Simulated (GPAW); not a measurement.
Planning a run of GPAW 26.7.0 on AlN (P6_3mc). The input:

```python
import json
import numpy as np
from gpaw.mpi import world
from gpaw import GPAW

calc = GPAW('gs.gpw').fixed_density(kpts={'size': (9, 9, 6), 'gamma': True},
    nbands=64,
    convergence={'bands': 55},
    txt='nscf.txt')
calc.write('full.gpw', mode='all')
res = {}
kpts = calc.get_ibz_k_points()
res['kpts'] = kpts
res['eigenvalues'] = [calc.get_eigenvalues(kpt=k) for k in range(len(kpts))]
res['n_electrons'] = calc.get_number_of_electrons()

if world.rank == 0:
    with open('result.json', 'w') as f:
        json.dump(res, f, default=lambda x: x.tolist())
```

The database entry behind the starting cell differs from later determinations by our own check (inner coordinate u about 0.002 short), so it need not match the best structure at ambient conditions.

```sh
mpirun -n 8 gpaw python run.py
```

The stored states that it reads are on a 9×9×6 mesh. The structure is hexagonal, space group P6_3mc (No. 186). Conventional cell: a = 3.113 Å, b = 3.113 Å, c = 4.981 Å, α = 90.00°, β = 90.00°, γ = 120.00°. Nearest to Al lie 4 N at 1.89 Å. Nearest to N lie 4 Al at 1.89 Å. Farther neighbours and most contacts between anions are not listed.

Question: Estimate wall time and host memory on 8 MPI ranks of Intel Xeon Platinum 8259CL at 2.50GHz (Skylake/Cascade Lake), shared host.

It took 24 s; on shared hardware allow 12 s to 49 s. Peak host memory was 1.4 GiB.

[Paths, hosts, dates, memory and timing lines, banners, echoed tables and standing remarks are left out of the program output.]

[Logs are printed without paths, hosts, clocks, repeated set-up lines and the standing remarks that a program may print on its own settings, such as how far it seeks lower states.]

[Runs of the session that timed out or met a known fault of the program may be left out.]

[Hosts, paths, dates, database ids (printed as entryN), source tags and the programs' standing remarks are cut or masked in the printed files.]
